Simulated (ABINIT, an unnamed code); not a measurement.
# How the form of the self-energy moves the gap of MoSe2 (P6_3/mmc), part 2 of 2

Aim: compare treatments of exchange, screening and correlation for the gap of MoSe2 (P6_3/mmc).

ABINIT 10.8.3; PBE and many-body steps on it, plane waves. Known limits of the many-body steps: not at the basis limit; no spin-orbit coupling; coarse k mesh.

So far. Step 4 (G0W0, Godby-Needs plasmon pole): The gap on the mesh goes from 0.89 eV to 1.47 eV, a correction of +0.58 eV. Step 5 (G0W0, Hybertsen-Louie plasmon pole): Against G0W0 in ABINIT (3×3×1 mesh, 148 bands, screening to 114.3 eV, Godby-Needs plasmon pole), the gap moves by +0.161 eV.

The database entry behind the starting cell has ideal inner coordinates that were not refined, so it need not match the best structure at ambient conditions.

**6. G0W0, von der Linden-Horsch plasmon pole**

Level of this step: G0W0 on PBE, plane waves, norm-conserving pseudopotentials (ABINIT).

run.abi reads:

```
acell 3*1.0 Angstrom
rprim 
  3.287999999975 0.000000000006 0.000000000000
  -1.643999999993 2.847491527619 0.000000000000
  0.000000000000 0.000000000000 12.900000000000
ntypat 2
znucl 42 34
natom 6
typat 1 1 2 2 2 2
xred 
  0.333333333333 0.666666666667 0.250000000000
  0.666666666667 0.333333333333 0.750000000000
  0.333333333333 0.666666666667 0.625000000000
  0.666666666667 0.333333333333 0.125000000000
  0.333333333333 0.666666666667 0.875000000000
  0.666666666667 0.333333333333 0.375000000000
pp_dirpath "pseudos"
pseudos "Mo.upf, Se.upf"
ecut 48
ngkpt 3 3 1
nshiftk 1
shiftk 0 0 0
kptopt 1
chksymbreak 0
istwfk *1
occopt 1
irdwfk 1
optdriver 4
nband 148
gwcalctyp 0
ecutsigx 48
symsigma 1
nkptgw 2
kptgw 
  0.0000000000 0.0000000000 0.0000000000
  0.3333333333 0.3333333333 0.0000000000
bdgw 
  61 64
  61 64
ecuteps 4.2
irdscr 1
ppmodel 3
indata_prefix "in"
outdata_prefix "out"
tmpdata_prefix "tmp"
```

Run with:

```
$ OMP_NUM_THREADS=1 mpirun -n 4 abinit run.abi > log
```

Numbers of over 12 decimals in the logs are rounded to 6 here.

What it wrote:

```text
.Version 10.8.3 of ABINIT. v10.8.2 released Aug 2026.

 Symmetries : space group P6_3/m m c (#194); Bravais hP (primitive hexag.)
[... echo of the input left out ...]
== DATASET  1 ==================================================================
-   mpi_nproc: 4, omp_nthreads: 1 (-1 if OMP is not activated)

--- !DatasetInfo
iteration_state: {dtset: 1, }
dimensions: {natom: 6, nkpt: 3, mband: 148, nsppol: 1, nspinor: 1, nspden: 1, mpw: 12966, }
cutoff_energies: {ecut:  48.0, pawecutdg:  -1.0, }
[...]
Band     E0 <VxcDFT>   SigX SigC(E0)      Z dSigC/dE  Sig(E)    E-E0       E
[...]
63  10.132 -17.558 -12.754  -3.491   0.852  -0.174 -16.439   1.119  11.251
       64  10.132 -17.558 -12.754  -3.491   0.852  -0.174 -16.439   1.119  11.251

== END DATASET(S) ==============================================================
================================================================================

 -outvars: echo values of variables after computation  --------
           etotal      0.0000000000E+00
            nband         148
             nkpt           3
          spgroup         194
 [... the other variables as echoed above ...]

 Calculation completed.
```

Numbers from this step:

```
G0W0 gap on the points computed              : 1.618 eV
starting gap on the mesh                     : 0.8933 eV
k of the valence top                         : 0, 0, 0
k of the conduction bottom                   : 0.3333, 0.3333, 0
least direct G0W0 gap on the computed points : 2.104 eV
```

Against G0W0 in ABINIT (3×3×1 mesh, 148 bands, screening to 114.3 eV, Godby-Needs plasmon pole), the gap moves by +0.143 eV.

**7. One-shot Hartree-Fock**

This step: one-shot Hartree-Fock on PBE, plane waves, norm-conserving pseudopotentials.

Edit run.abi of step 6 so:

```diff
@@ -28,4 +28,4 @@
 optdriver 4
-nband 148
-gwcalctyp 0
+nband 66
+gwcalctyp 5
 ecutsigx 48
@@ -39,5 +39,4 @@
   61 64
-ecuteps 4.2
-irdscr 1
-ppmodel 3
+ixc_sigma 40
+fftgw 31
 indata_prefix "in"
```

What it wrote:

```text
.Version 10.8.3 of ABINIT. v10.8.2 released Aug 2026.

 Symmetries : space group P6_3/m m c (#194); Bravais hP (primitive hexag.)
[... echo of the input left out ...]
== DATASET  1 ==================================================================
-   mpi_nproc: 4, omp_nthreads: 1 (-1 if OMP is not activated)

--- !DatasetInfo
iteration_state: {dtset: 1, }
dimensions: {natom: 6, nkpt: 3, mband: 66, nsppol: 1, nspinor: 1, nspden: 1, mpw: 12966, }
cutoff_energies: {ecut:  48.0, pawecutdg:  -1.0, }
[...]
Band     E0 <VxcDFT>   SigX SigC(E0)      Z dSigC/dE  Sig(E)    E-E0       E
[...]
63  10.132 -17.558 -12.754   0.000   1.000   0.000 -12.754   4.805  14.937
       64  10.132 -17.558 -12.754   0.000   1.000   0.000 -12.754   4.805  14.937

== END DATASET(S) ==============================================================
================================================================================

 -outvars: echo values of variables after computation  --------
           etotal      0.0000000000E+00
            nband          66
             nkpt           3
          spgroup         194
 [... the other variables as echoed above ...]

 Calculation completed.
```

This step gave:

```
quasiparticle gap on the points computed              : 6.519 eV
starting gap on the mesh                              : 0.8933 eV
k of the valence top                                  : 0, 0, 0
k of the conduction bottom                            : 0.3333, 0.3333, 0
least direct quasiparticle gap on the computed points : 7.313 eV
```

Against G0W0 in ABINIT (3×3×1 mesh, 148 bands, screening to 114.3 eV, Godby-Needs plasmon pole), the gap moves by +5.044 eV.

**8. Side by side**

| run | mesh | bands | screening cutoff (eV) | DFT gap (eV) | gap on the mesh (eV) | direct (eV) | ε∞ used |
| --- | --- | --- | --- | --- | --- | --- | --- |
| G0W0, Godby-Needs plasmon pole | 3×3×1 | 148 | 114.3 | 0.893 | 1.475 | 1.959 | 18.65 |
| G0W0, Hybertsen-Louie plasmon pole | 3×3×1 | 148 | 114.3 | 0.893 | 1.636 | 2.122 | 18.65 |
| G0W0, von der Linden-Horsch plasmon pole | 3×3×1 | 148 | 114.3 | 0.893 | 1.618 | 2.104 | 18.65 |
| one-shot Hartree-Fock | 3×3×1 | - | - | 0.893 | 6.519 | 7.313 | - |

**9. Outcome**

| Property | Result |
| --- | --- |
| G0W0, Godby-Needs plasmon pole | 1.475 eV |
| G0W0, Hybertsen-Louie plasmon pole | 1.636 eV |
| G0W0, von der Linden-Horsch plasmon pole | 1.618 eV |
| one-shot Hartree-Fock | 6.519 eV |
| known limits | not at the basis limit; no spin-orbit coupling; coarse k mesh |

In words: G0W0, Hybertsen-Louie plasmon pole: +0.161 eV against G0W0, Godby-Needs plasmon pole. G0W0, von der Linden-Horsch plasmon pole: +0.143 eV against G0W0, Godby-Needs plasmon pole. One-shot Hartree-Fock: +5.044 eV against G0W0, Godby-Needs plasmon pole. Bare exchange alone opens the gap to 6.52 eV; against G0W0, correlation takes back 5.04 eV. Bands and cutoff are finite, so the gap is not at the basis limit. The miss can reach some tenths of an eV and take either sign; the mesh is an error of its own. In the G0W0 runs levels were corrected at 2 k points alone, so a gap called «on the mesh» is the least over those, and an edge elsewhere would be missed. The 3×3×1 mesh is coarse for this cell, which bears on the long-range parts of exchange and screening. The many-body steps are scalar-relativistic: spin-orbit coupling is not in them.

[Paths, hosts, dates, memory and timing lines, banners, echoed tables and standing remarks are left out of the program output.]

[Logs are printed without paths, hosts, clocks, repeated set-up lines and the standing remarks that a program may print on its own settings, such as how far it seeks lower states.]

[Runs of the session that timed out or met a known fault of the program may be left out.]

[Hosts, paths, dates, database ids (printed as entryN), source tags and the programs' standing remarks are cut or masked in the printed files.]

[G0W0 gaps are taken among the corrected bands and points alone; a level outside them can change the order at an edge.]

[Where the unnamed code stands beside ABINIT at settings called matched, ABINIT's density can come from a denser mesh and the files from another edition; pairs whose starting gaps differed by over 0.03 eV were left out, so agreement reads better than it is.]
